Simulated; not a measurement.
# Al_i (6-fold void) (+2) in a 56-atom cell of SrAl2S4 (Cccm), part 2 of 2

Aim: the structure, spin and electronic states of Al_i (6-fold void) in SrAl2S4 (Cccm) with charge +2. The model is a cell of 56 host atoms with 1 Al put in.

Plane-wave PAW DFT, PBEsol; relaxation and single points of a defect supercell at fixed charge in a uniform background.

So far: The structure; Geometry, PBEsol.

### 2. Geometry, PBEsol (continued)

Level of this step: plane-wave PAW DFT, PBEsol; relaxation of all atoms of a defect supercell at fixed charge in a uniform background.

Step by step:

| step | energy less that of the first step (eV) | largest force component (eV/Å) |
| --- | --- | --- |
| 1 | 0.0000 | 1.8422 |
| 2 | -1.2730 | 0.8238 |
| 3 | -1.9383 | 0.3980 |
| 4 | -2.0887 | 0.2821 |
| 5 | -2.2102 | 0.2018 |
| 6 | -2.2605 | 0.1764 |
| 7 | -2.2775 | 0.1419 |
| 8 | -2.2755 | 0.1743 |
| 9 | -2.2953 | 0.0448 |
| 10 | -2.3000 | 0.0201 |
| 11 | -2.3015 | 0.0486 |
| 12 | -2.3025 | 0.0246 |
| 13 | -2.3030 | 0.0126 |
| 14 | -2.3033 | 0.0067 |

Relaxation step 8 was tried and not accepted.

The atoms that moved most (Å, from the sites as typed, ahead of the random displacement, the mean shift of all atoms taken out):

| atom | dx | dy | dz | length |
| --- | --- | --- | --- | --- |
| Al57 | 0.013 | 0.105 | -0.772 | 0.779 |
| Sr5 | 0.313 | 0.003 | 0.137 | 0.342 |
| Sr8 | -0.294 | 0.001 | 0.129 | 0.321 |
| S49 | -0.137 | 0.278 | -0.058 | 0.315 |
| S51 | 0.122 | -0.270 | -0.047 | 0.300 |
| Al21 | -0.004 | -0.134 | -0.180 | 0.224 |
| Al17 | -0.005 | 0.118 | -0.158 | 0.197 |
| Al18 | -0.032 | -0.083 | 0.081 | 0.121 |

The largest force component ends at 0.0067 eV/Å, within the tolerance of 0.02 eV/Å. The energy fell by 2.30 eV, counted from the randomly displaced start.

Neighbours of Al57 at the end:

| atom | distance (Å) |
| --- | --- |
| S33 | 2.391 |
| S37 | 2.393 |
| S49 | 2.635 |
| S51 | 2.731 |
| Al21 | 3.117 |
| Al17 | 3.157 |
| S54 | 3.443 |
| Sr5 | 3.456 |
| Sr8 | 3.461 |
| S53 | 3.497 |

### 3. Single point

The relaxed structure is kept and the sampling changed to a 2×2×2 shifted mesh. This run also reports how far each state near the gap is spread, and the spin density at the nuclei.

The sampling is now a 2×2×2 shifted mesh.

qp2_M1.point/input.yaml reads:

```yaml
crystal:
  checkpoint: "../qp2_M1.relax.run"
  host: checkpoint
total_charge: 2
basis:
  ecutwfc: 420
  xc_grid: 2
hamiltonian:
  xc: pbesol
kpoints:
  mp_grid: { grid: [2, 2, 2], shift: [0.5, 0.5, 0.5] }
magnetization:
  spin_polarized: true
  initial_magnetization: 1
  spin_locking: { lock_magnetization: hard }
scf:
  occupations: { method: fermi_dirac, width: 0.01 }
  max_iter: 60
output:
  forces: true
  eigenvalues: true
  charged_corrections:
    epsilon: [5.15, 4.65, 4.64]
    static_epsilon: [9.32, 8.46, 7.92]
    defect_position: [0.356364, 0.370336, 0.129664]
  eigenstates: { localisation: true }
  populations: true
  efg: {}
checkpoint:
  read: "../qp2_M1.relax.run"
  write: "../qp2_M1.point.run"
  compress: false
  write_wavefunctions: false
  write_every: 100000
```

The run is started by

```
$ dft run input.yaml --threads 4 --pin off --max-ram 7536MiB --backend cpu --events-out ev --progress --plain --runs-dir out
```

Numbers of over 12 decimals in the logs are rounded to 6 here.

Output:

```text
[...]
crystal.checkpoint: the structure is that of <dir>, a `relax` run, at its step 14: its result, under pbesol at a charge of 2 e; 57 atoms read, 0 with a starting moment; crystal.structure_sha256 for this input is
Sr: output.efg is read without spin–orbit coupling, which moves field gradients at and beside such atoms by some per cent and up to a factor of two; PAW files take it under magnetization.noncollinear and magnetization.spin_orbit
[...]
Crystal: 57 atoms, lattice volume = 1277.713 Å³
Basis set: ecut = 420 eV, 24919 PW (Γ), exchange–correlation on 200×162×160 points (8 copies of the dense FFT grid, shifted against one another)
Bands: 218, of which v1, the nominal top of the filled ones, is band 161 counted from 1 (160 counted from 0)
Symmetry: 1 space group operations
[...]
k-points: 4 of 8 (time reversal used)
[...]
Stability of the state it starts from, as read at its close in the collinear treatment: not read negative (Ritz values of 1 − χ₀K, real part plus size of imaginary part, from 1.0 to 1.5, by its mixing steps under no symmetry); [...]
Starting moments: Σ|m| = 1 μB on 57 of 57 sites; this step starts from the density that it was given
[...]
iter 1 solved again at ethr=5.54e-7 eV; its pass at ethr=3.10e-3 eV (dr2=1.78e-3 eV) is discarded
[...]
SCF iter   6: F=-65265.199262 eV  HF=-65265.199262 eV  |F-HF|=3.30e-8  |Δ(HF+E_count)|=   3.15e-7  Δρ=5.07e-7 (↑4.82e-7 ↓5.07e-7)  dr2=2.77e-8  dr2_m=2.16e-10  M=1.000 μB ∫|m|=1.041 μB  ethr=3.12e-11  ⟨swp⟩=11.4  Hψ=8571  notcnv=0
SCF 1 converged in 6 iterations: F = -65265.199262 eV  dr2 = 2.77e-8
[...]
SCF converged after 6 iterations
[...]
Magnetization: 1.0000 μB (161.0000 up, 160.0000 down)
Absolute magnetization: 1.0413 μB (∫|ρ↑−ρ↓|, with the PAW one-centre terms)
[...]
Per-site moments (μB) at R_I (Å): [(0.0012713, 1.246149), (0.000443816, 1.256893), (0.000443214, 1.254934), [... 54 left out ...]
Free energy (F): -65265.199262 eV
[...]
Internal energy: -65265.199262 eV  (E = F + TS)
E sigma→0 (E₀):  -65265.199262 eV
Fermi energy:    6.036357 (↑ 6.867788, ↓ 5.510896) eV
[...]
--- Forces (eV/Å), atoms counted from 1 ---
  atom   1  Sr     0.00276861    -0.00241489    -0.01073822
  atom   2  Sr     0.00043586    -0.00055235    -0.01398280
  [... 2 atoms left out ...]
  atom   5  Sr    -0.00987757    -0.00259305     0.01286606
  [... 2 atoms left out ...]
  atom   8  Sr     0.00421132     0.00628435     0.01006653
  [... 16 atoms left out ...]
  atom  25  S      0.01378082     0.00683466     0.00005266
  [... 7 atoms left out ...]
  atom  33  S      0.02338610    -0.00139125    -0.00508269
  [... 3 atoms left out ...]
  atom  37  S     -0.01637819     0.00975052    -0.00682298
  [... 11 atoms left out ...]
  atom  49  S      0.04080949    -0.01482905    -0.00359556
  [... 1 atom left out ...]
  atom  51  S     -0.00358914     0.00531250    -0.00047393
  [... 1 atom left out ...]
  atom  53  S     -0.02511833     0.00094589    -0.01204648
  atom  54  S     -0.02541597    -0.00883799    -0.02008720
  [... 2 atoms left out ...]
  atom  57  Al    -0.00605804    -0.00148255    -0.00271064
  max |Σ_I F_I| component: 1.74e-5 eV/Å
--- PAW observables at the nuclei: V_zz in 10²¹ V/m², potentials from the cell's mean, atoms counted from 1 ---
  [... 8 lines on atoms farther from the defect left out ...]
  atom   5  Sr V_zz =    +4.854176   η = 0.1872   by run symmetry: allowed
            electrostatic potential = -5506.468082 V   contact ρ = 400380.947391 e/Å³   contact ρ_s (e/Å³): all electrons -0.009783, valence -0.010089
  [... 4 lines on atoms farther from the defect left out ...]
  atom   8  Sr V_zz =    +4.646144   η = 0.2155   by run symmetry: allowed
[...]
atom  25  S  V_zz =    -4.649925   η = 0.7518   by run symmetry: allowed
[...]
atom  33  S  V_zz =    +5.129672   η = 0.9289   by run symmetry: allowed
[...]
atom  37  S  V_zz =    +5.183545   η = 0.9155   by run symmetry: allowed
[...]
atom  49  S  V_zz =    +4.553763   η = 0.9482   by run symmetry: allowed
[...]
atom  51  S  V_zz =    +4.212180   η = 0.9923   by run symmetry: allowed
[...]
atom  53  S  V_zz =    -4.609077   η = 0.5307   by run symmetry: allowed
[...]
atom  54  S  V_zz =    -4.599474   η = 0.5198   by run symmetry: allowed
[...]
atom  57  Al V_zz =    +1.138597   η = 0.6494   by run symmetry: allowed
[...]
F Makov-Payne    = n/a  (the rows are of the electrons' constant alone; dft place-levels tells what screens the charge)
[...]
--- Band table (eV; the first three rows and the last of 8) ---
[...]
[... further k-points left out ...]
--- Löwdin populations: 57 sites ---
  site symbol       q [e]    m [muB]
     0     Sr      8.3161     0.0020
     1     Sr      8.3097     0.0003
  [... 2 atoms left out ...]
     4     Sr      8.3115     0.0022
  [... 2 atoms left out ...]
     7     Sr      8.3121     0.0022
  [... 16 atoms left out ...]
    24      S      6.5524     0.0031
  [... 7 atoms left out ...]
    32      S      6.4020     0.0350
  [... 3 atoms left out ...]
    36      S      6.4033     0.0347
  [... 11 atoms left out ...]
    48      S      6.4180     0.0527
  [... 1 atom left out ...]
    50      S      6.4318     0.0519
  [... 1 atom left out ...]
    52      S      6.5301     0.0154
    53      S      6.5292     0.0166
  [... 2 atoms left out ...]
    56     Al      2.7341     0.6350
  spilling = 0.012131 (of n_electrons = 321.000000)
```

It took 2.9 min on 4 threads of Arm Neoverse V1, shared host; peak memory 5.4 GiB; 11 min of CPU time.

Reading the cycles: dr2 is the Hartree energy of the density residual (eV), the measure of convergence; HF is the Harris–Foulkes estimate of the energy, which meets the free energy F at convergence.

Under PBEsol at a 2×2×2 shifted mesh the largest force component on this structure is 0.04 eV/Å.

From eigenstates.tsv, first k-point; energies on the run's zero. The participation number counts the atoms that a state is spread over, of 57; bands count from 0.

| spin | band | energy (eV) | occupation | participation | largest share on | share |
| --- | --- | --- | --- | --- | --- | --- |
| down | 154 | 4.230 | 1.00 | 21.7 | S45 | 0.08 |
| down | 155 | 4.292 | 1.00 | 20.7 | S39 | 0.08 |
| down | 156 | 4.368 | 1.00 | 31.0 | S26 | 0.07 |
| down | 157 | 4.417 | 1.00 | 35.1 | S35 | 0.05 |
| down | 158 | 4.450 | 1.00 | 33.8 | S45 | 0.05 |
| down | 159 | 4.599 | 1.00 | 19.7 | S25 | 0.07 |
| down | 160 | 6.399 | 0.00 | 5.2 | Al57 | 0.41 |
| down | 161 | 8.200 | 0.00 | 19.9 | Al57 | 0.13 |
| down | 162 | 8.411 | 0.00 | 18.4 | Al57 | 0.18 |
| down | 163 | 8.513 | 0.00 | 38.4 | Al57 | 0.06 |
| down | 164 | 8.636 | 0.00 | 44.1 | Al21 | 0.05 |
| up | 155 | 4.285 | 1.00 | 20.6 | S39 | 0.08 |
| up | 156 | 4.361 | 1.00 | 31.0 | S26 | 0.07 |
| up | 157 | 4.410 | 1.00 | 34.9 | S35 | 0.05 |
| up | 158 | 4.443 | 1.00 | 33.6 | S45 | 0.05 |
| up | 159 | 4.593 | 1.00 | 19.8 | S25 | 0.07 |
| up | 160 | 5.643 | 1.00 | 5.2 | Al57 | 0.41 |
| up | 161 | 8.060 | 0.00 | 13.3 | Al57 | 0.22 |
| up | 162 | 8.194 | 0.00 | 14.2 | Al57 | 0.20 |
| up | 163 | 8.454 | 0.00 | 29.9 | Al57 | 0.09 |
| up | 164 | 8.620 | 0.00 | 44.3 | Al21 | 0.05 |
| up | 165 | 8.709 | 0.00 | 38.4 | Al21 | 0.06 |

Under PBEsol at the first k-point of a 2×2×2 shifted mesh, the highest filled state is spin up, spread over 5 of 57 atoms, and the lowest empty one, 0.76 eV above it, is spin down, spread over 5 of 57 atoms.

Löwdin populations of the atoms near the centre, and their excess over far atoms of the same element, which can also hold differences between inequivalent host sites (the log counts sites from 0):

| atom | distance from the centre (Å) | electrons | excess |
| --- | --- | --- | --- |
| Al57 | 0.79 | 2.734 | 0.293 |
| S49 | 2.65 | 6.418 | -0.131 |
| S51 | 2.90 | 6.432 | -0.117 |
| S33 | 2.93 | 6.402 | -0.147 |
| S54 | 2.99 | 6.529 | -0.020 |
| S37 | 3.02 | 6.403 | -0.146 |
| S53 | 3.24 | 6.530 | -0.019 |
| Sr8 | 3.27 | 8.312 | -0.001 |

The largest moments in the atoms' spheres: Al57 0.22, S49 0.04, S51 0.04, S33 0.03, S37 0.03, S54 0.01 μB.

Isotropic hyperfine couplings from the contact spin densities (Fermi contact term with core polarisation, no dipolar part), the largest:

| atom | isotope | distance from the centre (Å) | contact spin density (e/Å³) | A (MHz) |
| --- | --- | --- | --- | --- |
| Al57 | 27Al | 0.79 | 10.2 | 1756.3 |
| S49 | 33S | 2.65 | 0.600 | 30.5 |
| S51 | 33S | 2.90 | 0.579 | 29.4 |
| Al19 | 27Al | 4.54 | 0.117 | 20.1 |
| Al23 | 27Al | 4.70 | 0.114 | 19.7 |
| S33 | 33S | 2.93 | 0.213 | 10.8 |
| S37 | 33S | 3.02 | 0.207 | 10.5 |
| S54 | 33S | 2.99 | 0.163 | 8.3 |
| S53 | 33S | 3.24 | 0.148 | 7.6 |
| Al12 | 27Al | 4.83 | 0.0335 | 5.8 |

From the caveats of place-levels on the PBEsol run of this state at a 2×2×2 shifted mesh, each cut to its opening words:

- charge +2 (1 μB): it parts from the run at its places by a charge that spreads by about 2.2 Å along one vector (1.6 Å or more is wide), by its potential at epsilon [5.15, 4.65, [...]
- charge +2 (1 μB): its alignment with the host at atomic sites is doubtful: the mean over the far sites moves by -0.0874 eV from their farther parts to their nearer, more than [...]
- charge +2 (1 μB): its displacements don't fall off away from the defect: farther atoms stand 0.067 Å off the host's places

### 4. Summary of results

| Item | Value |
| --- | --- |
| charge | +2 |
| total moment | 1.00 μB, locked in the input |
| energy gained in the first finished relaxation of this state as set up | 2.30 eV, from the start as set up |
| largest displacement from the places given at the start | 0.78 Å |
| neighbours of Al57 | S 2.39, S 2.39, S 2.64, S 2.73, Al 3.12, Al 3.16 Å |
| correction by place-levels, image charge and alignment (PBEsol) | 1.06 eV |
| highest filled state at the first k-point | spin up, spread over 5 of 57 atoms |
| lowest empty state at the first k-point | 0.76 eV above it, spin down, spread over 5 of 57 atoms |
| largest contact hyperfine coupling | 1756 MHz (27Al, Al57) |

What this shows: At charge +2 the cell relaxes by 2.30 eV from its start (a figure that depends in part on that start) in its first finished relaxation; after the last one (PBEsol) atoms stand up to 0.78 Å from the places given at the start; at the first k-point the highest filled state is spread over 5 of 57 atoms and the lowest empty one lies 0.76 eV above it. place-levels (PBEsol) holds charge +2 at 1 μB, and puts (+3/+2) at 0.49 eV and (+2/+1) at 0.76 eV above the valence top, with a gap of 3.80 eV. The energy fell by 2.303 eV from the randomly displaced start; against the sites as typed, Al57 ends farthest off, by 0.78 Å, once the mean shift is taken out. Al57 ends 0.79 Å from where it was put, so the defect's name tells the start alone. Against a neutral run at the same places, place-levels reads the difference in charge as wide (2.16 Å where it is widest against the cell, wide from 1.60 Å); the carrier so read can be that of either run. What this leaves open: PBEsol makes the gap too small and tends to spread out bound carriers.

[Logs are printed without paths, hosts, clocks, repeated set-up lines and the standing remarks that a program may print on its own settings, such as how far it seeks lower states.]

[Hosts, paths, dates, database ids (printed as entryN), source tags and the programs' standing remarks are cut or masked in the printed files.]

[A defect's name tells the site on which it was built; relaxed atoms can leave that site.]

[For some hosts the program warned that the k-mesh of the response run may be too coarse for force constants and the static dielectric constant; such warnings are not shown here.]
